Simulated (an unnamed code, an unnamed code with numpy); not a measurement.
# Electron–phonon renormalisation of the gap of Bi2Se3 (Paraguanajuatite), part 2 of 3

How does the gap of Bi2Se3 (Paraguanajuatite) change when the atoms vibrate? The cell was relaxed beforehand at this level; its volume lies 0.7 % under that of the starting entry.

unnamed code; DFT PBEsol, scalar-relativistic, plane waves, PAW.

So far. Step 7 (Displaced supercell, sign -1): The run ends at a pressure of 0.35 GPa.

## Step 9: Phonons, q mesh 3×3×3

This step: DFT PBEsol, scalar-relativistic, plane waves, PAW (unnamed code).

System of this step: Bi2Se3 (Paraguanajuatite). It takes space group R-3m (No. 166, trigonal). The conventional cell has a = 4.130 Å, b = 4.130 Å, c = 28.615 Å, α = 90.00°, β = 90.00°, γ = 120.00°. Bi has 6 Se at 2.85 to 3.06 Å nearest. Nearest to Se lie 6 Bi at 3.06 Å. Nearest to Se lie 3 Bi at 2.85 Å. Farther neighbours and most contacts between anions are not listed.

Input file input.yaml:

```yaml
crystal:
  lattice:
    - [2.06510873, 1.1922910811, 9.53835432]
    - [-2.06510873, 1.1922910811, 9.53835432]
    - [0.0, -2.3845821623, 9.53835432]
  atoms:
    - { symbol: Bi, position: [0.4002414184, 0.4002414184, 0.4002414184] }
    - { symbol: Bi, position: [0.5997585816, 0.5997585816, 0.5997585816] }
    - { symbol: Se, position: [1.0, 0.0, 0.0] }
    - { symbol: Se, position: [0.2116489415, 0.2116489415, 0.2116489415] }
    - { symbol: Se, position: [0.7883510585, 0.7883510585, 0.7883510585] }
kpoints:
  mp_grid: { grid: [12, 12, 12] }
hamiltonian:
  xc: pbesol
scf:
  occupations: { method: fixed }
output:
  eigenvalues: true
phonons:
  method: dfpt
  qmesh: [3, 3, 3]
  temperatures: { t_max: 1000, t_step: 50 }
  qpath:
    path:
      - [[0.0, 0.0, 0.0], [0.5, 0.0, 0.0], [0.5, 0.17708328, -0.17708328]]
      - [[0.82291672, 0.5, 0.17708328], [0.5, 0.5, 0.5], [0.0, 0.0, 0.0], [0.33854164, 0.0, -0.33854164]]
      - [[0.66145836, 0.33854164, 0.0], [0.5, 0.5, 0.0], [0.66145836, 0.66145836, 0.17708328], [0.5, 0.5, 0.5]]
    npoints: 10
```

On the command line:

```console
$ dft run input.yaml --threads 16 --pin off --max-ram 61440MiB --backend cuda --events-out ev --progress --plain --runs-dir out
```

It took 1.7 min on 1 × NVIDIA GB200 with 16 threads of Arm Neoverse V2, shared host; peak memory 12 GiB; 11 min of CPU time.

LO-TO term included. The phonon branches at the labelled points (cm⁻¹):

```csv
point,branch 1,branch 2,branch 3,branch 4,branch 12,branch 13,branch 14,branch 15
Γ,0,0,0,42,143,155,165,176
halfway,32,37,48,50,148,151,159,164
L,28,43,52,58,135,143,154,158
halfway,39,49,58,61,136,142,150,150
B1,47,50,64,69,139,139,144,144
jump to B,47,50,64,69,139,139,144,144
halfway,33,42,43,58,151,152,156,157
Z,18,18,26,40,136,154,175,178
halfway,12,12,16,41,137,154,173,177
Γ,0,0,0,42,137,154,170,176
halfway,29,41,46,61,148,152,156,158
X,47,50,64,69,138,139,144,144
jump to Q,47,50,64,69,138,139,144,144
halfway,36,46,56,61,137,142,151,151
F,31,44,49,60,137,143,155,158
halfway,31,44,49,60,137,143,155,158
P1,30,44,50,59,137,143,155,158
halfway,29,35,45,49,147,153,158,164
Z,18,18,26,40,136,154,175,178
```

On this path the spectrum ends at 178 cm⁻¹ (at Z). No branch goes imaginary on this path.

## Step 10: The crystal at rest, 135 atoms

System of this step: Bi2Se3 (Paraguanajuatite). The cell holds 135 atoms: 54 Bi and 81 Se. Its edges and angles: a = 29.496 Å, b = 29.496 Å, c = 29.496 Å, α = 24.2°, β = 24.2°, γ = 24.2°. It derives from Bi2Se3, repeated 3×3×3.

Input file input.yaml:

```yaml
crystal:
  lattice:
    - [6.1953261899, 3.5768732434, 28.61506296]
    - [-6.1953261899, 3.5768732434, 28.61506296]
    - [0.0, -7.153746487, 28.61506296]
  atoms:
    - { symbol: Bi, position: [0.1334138061, 0.1334138061, 0.1334138061] }
    - { symbol: Bi, position: [0.4667471395, 0.1334138061, 0.1334138061] }
    - { symbol: Bi, position: [0.8000804728, 0.1334138061, 0.1334138061] }
    - { symbol: Bi, position: [0.1334138061, 0.4667471395, 0.1334138061] }
    - { symbol: Bi, position: [0.4667471395, 0.4667471395, 0.1334138061] }
    - { symbol: Bi, position: [0.8000804728, 0.4667471395, 0.1334138061] }
    - { symbol: Bi, position: [0.1334138061, 0.8000804728, 0.1334138061] }
    - { symbol: Bi, position: [0.4667471395, 0.8000804728, 0.1334138061] }
    - { symbol: Bi, position: [0.8000804728, 0.8000804728, 0.1334138061] }
    - { symbol: Bi, position: [0.1334138061, 0.1334138061, 0.4667471395] }
    - { symbol: Bi, position: [0.4667471395, 0.1334138061, 0.4667471395] }
    - { symbol: Bi, position: [0.8000804728, 0.1334138061, 0.4667471395] }
    - { symbol: Bi, position: [0.1334138061, 0.4667471395, 0.4667471395] }
    - { symbol: Bi, position: [0.4667471395, 0.4667471395, 0.4667471395] }
    - { symbol: Bi, position: [0.8000804728, 0.4667471395, 0.4667471395] }
    - { symbol: Bi, position: [0.1334138061, 0.8000804728, 0.4667471395] }
    - { symbol: Bi, position: [0.4667471395, 0.8000804728, 0.4667471395] }
    - { symbol: Bi, position: [0.8000804728, 0.8000804728, 0.4667471395] }
    - { symbol: Bi, position: [0.1334138061, 0.1334138061, 0.8000804728] }
    - { symbol: Bi, position: [0.4667471395, 0.1334138061, 0.8000804728] }
    - { symbol: Bi, position: [0.8000804728, 0.1334138061, 0.8000804728] }
    - { symbol: Bi, position: [0.1334138061, 0.4667471395, 0.8000804728] }
    - { symbol: Bi, position: [0.4667471395, 0.4667471395, 0.8000804728] }
    - { symbol: Bi, position: [0.8000804728, 0.4667471395, 0.8000804728] }
    - { symbol: Bi, position: [0.1334138061, 0.8000804728, 0.8000804728] }
    - { symbol: Bi, position: [0.4667471395, 0.8000804728, 0.8000804728] }
    - { symbol: Bi, position: [0.8000804728, 0.8000804728, 0.8000804728] }
    - { symbol: Bi, position: [0.1999195272, 0.1999195272, 0.1999195272] }
    - { symbol: Bi, position: [0.5332528605, 0.1999195272, 0.1999195272] }
    - { symbol: Bi, position: [0.8665861939, 0.1999195272, 0.1999195272] }
[... 99 atom lines left out ...]
    - { symbol: Se, position: [0.2627836862, 0.5961170195, 0.9294503528] }
    - { symbol: Se, position: [0.5961170195, 0.5961170195, 0.9294503528] }
    - { symbol: Se, position: [0.9294503528, 0.5961170195, 0.9294503528] }
    - { symbol: Se, position: [0.2627836862, 0.9294503528, 0.9294503528] }
    - { symbol: Se, position: [0.5961170195, 0.9294503528, 0.9294503528] }
    - { symbol: Se, position: [0.9294503528, 0.9294503528, 0.9294503528] }
kpoints:
  mp_grid: { grid: [2, 2, 2] }
hamiltonian:
  xc: pbesol
scf:
  occupations: { method: gaussian, width: 0.01 }
  n_extra_bands: 33
output:
  stress: true
  eigenvalues: true
  eigenstates: { kpoints: [[0.0, 0.0, 0.0], [0.0, 0.0, 0.0]] }
```

Elapsed: 8.9 s, on 1 × NVIDIA GB200 with 16 threads; peak memory 2.2 GiB; 24 s of CPU time.

Numbers from this step:

```
free energy     : -1100479.9848 eV
pressure        : -0.03675 GPa
energy per atom : -8151.7036 eV
```

The run ends at a pressure of -0.04 GPa.

## Step 11: The gap's renormalisation, supercell 3×3×3, supercell k mesh 2×2×2

This step: DFT PBEsol, scalar-relativistic, plane waves, PAW (unnamed code with numpy post-processing).

Numbers from this step:

```
atoms                      : 135
zero point renormalisation : 6.1 meV
```

## Step 12: Another volume, V/V0 0.985

A slightly different volume, for the modes' and the gap's change with it.

This step: DFT PBEsol, scalar-relativistic, plane waves, PAW (unnamed code).

System of this step: Bi2Se3 (Paraguanajuatite). The structure is trigonal, space group R-3m (No. 166). The conventional cell has a = 4.109 Å, b = 4.109 Å, c = 28.471 Å, α = 90.00°, β = 90.00°, γ = 120.00°. Nearest to Bi lie 6 Se at 2.84 to 3.04 Å. Se has 6 Bi at 3.04 Å nearest. Se has 3 Bi at 2.84 Å nearest. Farther neighbours and most contacts between anions are not listed.

Input file input.yaml:

```yaml
crystal:
  lattice:
    - [2.054731124, 1.1862995675, 9.4904220823]
    - [-2.054731124, 1.1862995675, 9.4904220823]
    - [0.0, -2.3725991351, 9.4904220823]
  atoms:
    - { symbol: Bi, position: [0.4002414184, 0.4002414184, 0.4002414184] }
    - { symbol: Bi, position: [0.5997585816, 0.5997585816, 0.5997585816] }
    - { symbol: Se, position: [1.0, 0.0, 0.0] }
    - { symbol: Se, position: [0.2116489415, 0.2116489415, 0.2116489415] }
    - { symbol: Se, position: [0.7883510585, 0.7883510585, 0.7883510585] }
kpoints:
  mp_grid: { grid: [12, 12, 12] }
hamiltonian:
  xc: pbesol
scf:
  occupations: { method: fixed }
output:
  forces: true
  stress: true
  eigenvalues: true
relax:
  adjacent_minimum: "off"
  f_tol: 0.001
  max_steps: 60
  cell: { stress_tol: 0.01, fix: [volume] }
```

Elapsed: 10 s, on 1 × NVIDIA GB200 with 16 threads; peak memory 1.1 GiB; 33 s of CPU time.

Step by step:

| step | energy less that of the first step (eV) | largest force component (eV/Å) | pressure (GPa) | volume (Å³) |
| --- | --- | --- | --- | --- |
| 1 | 0.0000 | 0.1185 | 1.00 | 138.80 |
| 2 | -0.0016 | 0.0879 | 0.30 | 138.80 |
| 3 | -0.0033 | 0.0009 | 0.52 | 138.80 |
| 4 | -0.0034 | 0.0017 | 0.51 | 138.80 |
| 5 | -0.0034 | 0.0001 | 0.49 | 138.80 |
| 6 | -0.0034 | 0.0001 | 0.49 | 138.80 |

The log counts 1 steps on a newly chosen plane-wave basis, not all of them marked here; energy and pressure can jump at such steps.

Forces are held to the 12 operations that the run works with; a distortion that breaks them can't arise in this run.

```
conventional cell, symmetrised  before   after  change
                         a (Å)   4.109   4.120  +0.3 %
                         b (Å)   4.109   4.120  +0.3 %
                         c (Å)  28.471  28.324  -0.5 %
              volume (Å³/atom)   27.76   27.76  -0.0 %
```

The atoms that moved most (Å, as changes of fractional coordinates times the final cell):

```
atom     dx     dy      dz  length
 Se4  0.000  0.000  -0.033   0.033
 Se5  0.000  0.000   0.033   0.033
 Bi2  0.000  0.000  -0.015   0.015
 Bi1  0.000  0.000   0.015   0.015
```

This step gave:

- free energy: -40758.5116 eV
- pressure: 0.4939 GPa
- energy per atom: -8151.7023 eV
- volume per atom: 27.76 Å³
- gap on the ground-state mesh: 0.06733 eV
- direct gap on the ground-state mesh: 0.06733 eV

The relaxation ends with a largest force component of 1.3e-4 eV/Å.

## Step 13: Band edges at this volume, V/V0 0.985

Input file input.yaml:

```yaml
crystal:
  lattice:
    - [2.0600580302, 1.1893750583, 9.4414047966]
    - [-2.0600580302, 1.1893750583, 9.4414047966]
    - [0.0, -2.3787501166, 9.4414047966]
  atoms:
    - { symbol: Bi, position: [0.4007702327, 0.4007702327, 0.4007702327] }
    - { symbol: Bi, position: [0.5992297673, 0.5992297673, 0.5992297673] }
    - { symbol: Se, position: [1.0, 0.0, 0.0] }
    - { symbol: Se, position: [0.2104663434, 0.2104663434, 0.2104663434] }
    - { symbol: Se, position: [0.7895336566, 0.7895336566, 0.7895336566] }
kpoints:
  mp_grid: { grid: [12, 12, 12] }
hamiltonian:
  xc: pbesol
scf:
  occupations: { method: gaussian, width: 0.01 }
  n_extra_bands: 11
output:
  eigenvalues: true
  eigenstates: { kpoints: [[0.0, 0.0, 0.0], [0.0, 0.0, 0.0]] }
checkpoint:
  read: start.run
  write: ck
  compress: false
  write_wavefunctions: false
  write_every: 100000
```

The job ended after 2.1 s (1 × NVIDIA GB200 with 16 threads; peak memory 1.1 GiB).

From the run's Fermi level; bands 1 to 39 are filled. Levels at the listed points:

```csv
k1,k2,k3,band 37 (eV),band 38 (eV),band 39 (eV),band 40 (eV),band 41 (eV),band 42 (eV)
0,0,0,-1.324,-1.324,-0.0337,0.0337,1.217,1.217
0,0,0,-1.324,-1.324,-0.0337,0.0337,1.217,1.217
```

## Step 14: Phonons, q mesh 3×3×3, V/V0 0.985

input.yaml, the sections that differ from step 13:

```yaml
scf:
  occupations: { method: fixed }
output:
  eigenvalues: true
phonons:
  method: dfpt
  qmesh: [3, 3, 3]
  temperatures: { t_max: 1000, t_step: 50 }
  qpath:
    path:
      - [[0.0, 0.0, 0.0], [0.5, 0.0, 0.0], [0.5, 0.17724636, -0.17724636]]
      - [[0.82275364, 0.5, 0.17724636], [0.5, 0.5, 0.5], [0.0, 0.0, 0.0], [0.33862318, 0.0, -0.33862318]]
      - [[0.66137682, 0.33862318, 0.0], [0.5, 0.5, 0.0], [0.66137682, 0.66137682, 0.17724636], [0.5, 0.5, 0.5]]
    npoints: 10
# crystal, kpoints, hamiltonian: as in step 13
# checkpoint: removed
```

Run time: 1.7 min. Hardware: 1 × NVIDIA GB200 with 16 threads; peak memory 12 GiB; 11 min of CPU time.

## Step 15: Another volume, V/V0 1.015

The cell differs from the one that the last finished run ended in (a 9.736 → 9.881 Å, b 9.736 → 9.881 Å, c 9.736 → 9.881 Å).

Input file input.yaml:

```yaml
crystal:
  lattice:
    - [2.0753830719, 1.1982229752, 9.5858096003]
    - [-2.0753830719, 1.1982229752, 9.5858096003]
    - [0.0, -2.3964459504, 9.5858096003]
  atoms:
    - { symbol: Bi, position: [0.4002414184, 0.4002414184, 0.4002414184] }
    - { symbol: Bi, position: [0.5997585816, 0.5997585816, 0.5997585816] }
    - { symbol: Se, position: [1.0, 0.0, 0.0] }
    - { symbol: Se, position: [0.2116489415, 0.2116489415, 0.2116489415] }
    - { symbol: Se, position: [0.7883510585, 0.7883510585, 0.7883510585] }
kpoints:
  mp_grid: { grid: [12, 12, 12] }
hamiltonian:
  xc: pbesol
scf:
  occupations: { method: fixed }
output:
  forces: true
  stress: true
  eigenvalues: true
relax:
  adjacent_minimum: "off"
  f_tol: 0.001
  max_steps: 60
  cell: { stress_tol: 0.01, fix: [volume] }
```

Run time: 8.5 s. Hardware: 1 × NVIDIA GB200 with 16 threads; peak memory 1.2 GiB.

The steps of the relaxation:

| step | energy less that of the first step (eV) | largest force component (eV/Å) | pressure (GPa) | volume (Å³) |
| --- | --- | --- | --- | --- |
| 1 | 0.0000 | 0.1122 | -0.93 | 143.03 |
| 2 | -0.0021 | 0.0653 | -0.31 | 143.03 |
| 3 | -0.0034 | 0.0013 | -0.44 | 143.03 |
| 4 | -0.0033 | 0.0435 | -0.44 | 143.03 |
| 5 | -0.0035 | 0.0017 | -0.43 | 143.03 |
| 6 | -0.0036 | 0.0006 | -0.38 | 143.03 |
| 7 | -0.0036 | 0.0006 | -0.38 | 143.03 |

The log counts 1 steps on a newly chosen plane-wave basis, not all of them marked here; energy and pressure can jump at such steps. Relaxation step 4 was tried and not accepted.

The run keeps the 12 symmetry operations that it works with, so distortions that break them were not tested.

```csv
"conventional cell, symmetrised",before,after,change
a (Å),4.151,4.138,-0.3 %
b (Å),4.151,4.138,-0.3 %
c (Å),28.757,28.932,+0.6 %
volume (Å³/atom),28.61,28.61,+0.0 %
```

The atoms that moved most (Å, as changes of fractional coordinates times the final cell):

| atom | dx | dy | dz | length |
| --- | --- | --- | --- | --- |
| Se5 | 0.000 | 0.000 | -0.038 | 0.038 |
| Se4 | 0.000 | 0.000 | 0.038 | 0.038 |
| Bi1 | 0.000 | 0.000 | -0.018 | 0.018 |
| Bi2 | 0.000 | 0.000 | 0.018 | 0.018 |

Final coordinates:

```xyz
5
Lattice="2.0691 1.1946 9.6441 -2.0691 1.1946 9.6441 0.0000 -2.3892 9.6441" Properties=species:S:1:pos:R:3 pbc="T T T"
Bi    0.0000    0.0000   11.5622
Bi    0.0000    0.0000   17.3702
Se    2.0691    1.1946    9.6441
Se    0.0000    0.0000    6.1612
Se    0.0000    0.0000   22.7713
```

Numbers from this step:

* free energy: -40758.5121 eV
* pressure: -0.3815 GPa
* energy per atom: -8151.7024 eV
* volume per atom: 28.61 Å³
* gap on the ground-state mesh: 0.1866 eV
* direct gap on the ground-state mesh: 0.1866 eV

The relaxation ends with a largest force component of 5.8e-4 eV/Å.

(Part 2 of 3 ends here.)

[Launcher and loader lines and one remark on files are left out of these logs.]

[Logs are printed without paths, hosts, clocks, repeated set-up lines and the standing remarks that a program may print on its own settings, such as how far it seeks lower states.]

[Hosts, paths, dates, database ids (printed as entryN), source tags and the programs' standing remarks are cut or masked in the printed files.]
